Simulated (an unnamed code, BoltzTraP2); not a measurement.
# Carriers in BN, part 4 of 4

How do electrons and holes move in BN? Find the band edges, their curvature and the transport coefficients against doping.

unnamed code; DFT PBE, scalar-relativistic, plane waves, PAW.

So far, gap on the ground-state mesh (eV): step 2 (a first look on a coarse mesh) 5.21; step 3 (relaxing cell and atoms, k-mesh 12×12×6, smearing width 0.02 eV) 5.23; step 6 (k-mesh 12×12×6, smearing width 0.01 eV, other band count) 5.23.

## Step 8: BoltzTraP2

BoltzTraP2 reads the same dense bands, as an independent check.

This step: DFT PBE, scalar-relativistic, plane waves, PAW; rigid bands, constant relaxation time (BoltzTraP2 26.3.1).

Command:

```console
btp2 -vv -n 2 interpolate -m 5 -e -0.17 -E 0.17 boltztrap.boltztrap
btp2 -vv -n 2 integrate interpolation.bt2 250:800:250
```

Numbers of over 12 decimals in the logs are rounded to 6 here.

The log of the run:

```text
[... loader messages cut ...]
INFO    │ successfully loaded a VASP calculation
INFO    │ Fermi energy: 0.506357
INFO    │ Number of independent second-order linear response tensors: 2
INFO    │ Nvalence (before BANDANA) = 16.0
INFO    │ BANDANA output
INFO    │ 3 0.045268 0.337326 True
INFO    │ 4 0.099965 0.367529 True
INFO    │ 5 0.129428 0.400741 True
INFO    │ 6 0.213130 0.410309 True
INFO    │ 7 0.213130 0.410309 True
INFO    │ 8 0.602406 0.762146 True
INFO    │ 9 0.651630 0.901408 True
INFO    │ Nvalence (after BANDANA chops off low and high lying bands) = 10.0
INFO    │ there are 427 irreducible k points in the input
INFO    │ 2135 irreducible k points have been requested
INFO    │ 24 unique rotations
INFO    │ 51240 total k points in the sphere
INFO    │ 2502 irreducible k points have been generated
INFO    │ the interpolation took 0.844 s
INFO    │ about to save the results to <dir>
INFO    │ saving the results took 0.103 s
INFO    │ successfully loaded a BT2 calculation
INFO    │ Fermi energy: 0.506357
INFO    │ sucessfully loaded interpolation.bt2
INFO    │ rebuilding the bands took 0.671 s
INFO    │ computing the DOS took 0.354 s
INFO    │ smoothing the DOS took 0.00102 s
INFO    │ Temperatures: [250. 500. 750.]
INFO    │ Fermi level from DFT: 0.506357
INFO    │ Refined Fermi level: 0.506352
INFO    │ Intrinsic chemical potential for each T: [0.50635176 0.50635176 0.50635176]
INFO    │ Chemical potentials: [0.06793944 0.06833512 0.0687308  ... 0.87749865 0.87789433 0.87829001]
INFO    │ computing the FD moments took 0.946 s
INFO    │ trace output file: interpolation.trace
INFO    │ conductivity/seebeck output file: interpolation.condtens
INFO    │ Hall coefficient output file: interpolation.halltens
INFO    │ JSON output file: interpolation.btj
```

The job ended after 7.2 s (2 threads of Arm Neoverse V2, shared host; peak memory 0.45 GiB).

Resolved: 1.6 or more steps of the interpolation mesh to the thermal or Fermi wavevector, and some 400 points in the thermal shell; interpolated between the rows of .condtens and .halltens to the stated doping; y agrees with x. Transport, by row:

```
T (K)  doping (cm^-3, + holes)  mu - E_VBM (eV)  S x (uV/K)  S z (uV/K)  sigma/tau x (1/(Ω m s))  sigma/tau z (1/(Ω m s))  kappa_e/tau x (W/(m K s))  kappa_e/tau z (W/(m K s))  R_H xyz, B along z (cm³/C)  resolved by the mesh
  250                 -1.00e21            5.732       -21.4       -10.5                  5.04e19                  9.44e19                    2.93e14                    5.00e14                    -0.00619                    no
  250                 -3.00e20             5.46         -40       -61.3                  1.55e19                  2.41e19                    9.80e13                    1.64e14                     -0.0212                    no
  250                 -1.00e20            5.337       -71.6       -87.8                  5.44e18                  9.51e18                    2.98e13                    4.21e13                      -0.062                    no
  250                 -3.00e19            5.267      -148.1      -132.6                  1.59e18                  2.68e18                    8.30e12                    1.54e13                      -0.213                    no
  250                 -1.00e19             5.23      -226.6        -223                  5.42e17                  9.49e17                    2.64e12                    3.94e12                      -0.624                    no
  250                 -1.00e18            5.175      -419.2      -431.9                  5.43e16                  8.91e16                    2.55e11                    3.20e11                       -6.23                    no
  250                  1.00e18           0.0781         525         524                  3.28e16                  2.15e16                    1.52e11                    1.00e11                        9.32                    no
  250                  1.00e19           0.0264       327.4       327.6                  3.30e17                  2.16e17                    1.57e12                    1.01e12                       0.929                    no
  250                  3.00e19          -0.0016       235.8       236.6                  9.96e17                  6.53e17                    4.92e12                    3.10e12                       0.308                    no
  250                  1.00e20          -0.0423       149.1       144.7                  3.32e18                  2.20e18                    1.72e13                    1.11e13                      0.0908                    no
  250                  3.00e20          -0.1027        76.4        79.8                  1.01e19                  6.46e18                    5.63e13                    3.56e13                       0.029                    no
  250                  1.00e21          -0.2344        35.9        44.2                  3.14e19                  2.16e19                    2.04e14                    1.32e14                     0.00809                    no
  500                 -1.00e21             5.73       -35.7       -29.4                  4.98e19                  8.71e19                    5.96e14                    9.58e14                    -0.00624                    no
  500                 -3.00e20            5.454       -75.8       -81.1                  1.57e19                  2.60e19                    1.76e14                    2.91e14                     -0.0207                    no
  500                 -1.00e20            5.323      -135.2      -134.8                  5.30e18                  8.89e18                    5.50e13                    9.02e13                     -0.0629                    no
  500                 -3.00e19            5.239      -223.9      -223.3                  1.60e18                  2.67e18                    1.54e13                    2.61e13                       -0.21                    no
  500                 -1.00e19            5.182      -313.6      -312.6                  5.36e17                  8.96e17                    5.04e12                    8.46e12                      -0.628                    no
  500                 -1.00e18            5.078      -509.6      -509.2                  5.36e16                  8.97e16                    4.98e11                    8.26e11                       -6.28                    no
  500                  1.00e18           0.1998       613.9       614.3                  3.32e16                  2.17e16                    3.07e11                    2.11e11                        8.86                   yes
  500                  1.00e19           0.0992       416.1       416.7                  3.32e17                  2.17e17                    3.09e12                    2.13e12                       0.884                   yes
  500                  3.00e19           0.0489       322.9       323.6                  9.98e17                  6.50e17                    9.35e12                    6.45e12                       0.294                   yes
  500                  1.00e20          -0.0133       224.2       225.3                  3.33e18                  2.17e18                    3.19e13                    2.23e13                       0.087                   yes
  500                  3.00e20          -0.0887       142.3       146.2                  9.95e18                  6.46e18                    1.01e14                    7.20e13                      0.0282                   yes
  500                  1.00e21           -0.227        74.3        89.5                  3.20e19                  2.22e19                    3.66e14                    2.77e14                     0.00778                   yes
  750                 -1.00e21            5.726       -53.1       -50.1                  4.97e19                  8.45e19                    8.64e14                    1.44e15                    -0.00622                   yes
  750                 -3.00e20            5.442      -107.1      -108.9                  1.56e19                  2.61e19                    2.49e14                    4.15e14                     -0.0208                    no
  750                 -1.00e20            5.301      -179.5      -179.7                  5.26e18                  8.77e18                    7.85e13                    1.32e14                     -0.0627                    no
  750                 -3.00e19            5.196      -273.9        -274                  1.59e18                  2.65e18                    2.27e13                    3.82e13                      -0.209                   yes
  750                 -1.00e19            5.117      -365.8      -365.7                  5.30e17                  8.85e17                    7.47e12                    1.26e13                      -0.627                   yes
  750                 -1.00e18            4.965      -562.9      -562.8                  5.31e16                  8.86e16                    7.41e11                    1.25e12                       -6.27                   yes
  750                  1.00e18           0.3393       666.8       675.3                  3.29e16                  2.19e16                    4.58e11                    3.53e11                         8.5                   yes
  750                  1.00e19           0.1894       468.9       477.5                  3.29e17                  2.19e17                    4.61e12                    3.56e12                       0.849                   yes
  750                  3.00e19            0.116         375       383.9                  9.88e17                  6.57e17                    1.39e13                    1.07e13                       0.282                   yes
  750                  1.00e20           0.0299       274.1         284                  3.29e18                  2.19e18                    4.70e13                    3.65e13                      0.0839                   yes
  750                  3.00e20           -0.064       187.3       200.1                  9.80e18                  6.61e18                    1.46e14                    1.15e14                      0.0273                   yes
  750                  1.00e21          -0.2143       108.3       128.3                  3.16e19                  2.31e19                    5.18e14                    4.16e14                     0.00765                   yes
```

## Step 9: Summary of results

| Property | Result |
| --- | --- |
| gap | 5.227 eV, indirect |
| valence-band maximum | Γ |
| conduction-band minimum | K |
| electron masses (mₑ) | 0.307, 0.514, 0.514 |
| electron valleys | 2 |
| hole masses along [100], from the top branch down (mₑ) | 1.35, 0.355 |
| hole masses along [001], from the top branch down (mₑ) | 1.28, 1.28 |
| Seebeck coefficient at 300 K, n-type 1e19 cm⁻³ (x, y, z) | -252, -252, -251 µV/K |
| Seebeck coefficient at 300 K, p-type 1e19 cm⁻³ (x, y, z) | 351, 351, 350 µV/K |

In words: BN has an indirect gap of 5.23 eV at this level, from Γ to K, with conductivity masses of 0.42 mₑ (from the curvature) for electrons and 0.95 mₑ (thermal average) for holes. The conduction valley is anisotropic: its heaviest mass is 1.7 times its lightest. The valence top is 2-fold degenerate, so holes have several branches whose masses depend on direction. At 1e20 cm⁻³ and 300 K the power factor over τ is larger for holes, by a factor of 1.5; equal relaxation times are assumed, which favours heavy bands. Between 1e17 and 1e18 cm⁻³ the Seebeck coefficient of holes falls by 198 µV/K, the (k/e) ln 10 = 198 µV/K a decade of a non-degenerate gas. The Lorenz number goes from 1.84 there (1.86 for one parabolic band at constant τ) to 2.40 at 1e21 cm⁻³, near the degenerate limit of 2.44, in 1e-8 V²/K². Semilocal functionals usually give gaps that are too small, and light masses that are too light along with them.

[Launcher and loader lines and one remark on files are left out of these logs.]

[Logs are printed without paths, hosts, clocks, repeated set-up lines and the standing remarks that a program may print on its own settings, such as how far it seeks lower states.]

[Hosts, paths, dates, database ids (printed as entryN), source tags and the programs' standing remarks are cut or masked in the printed files.]
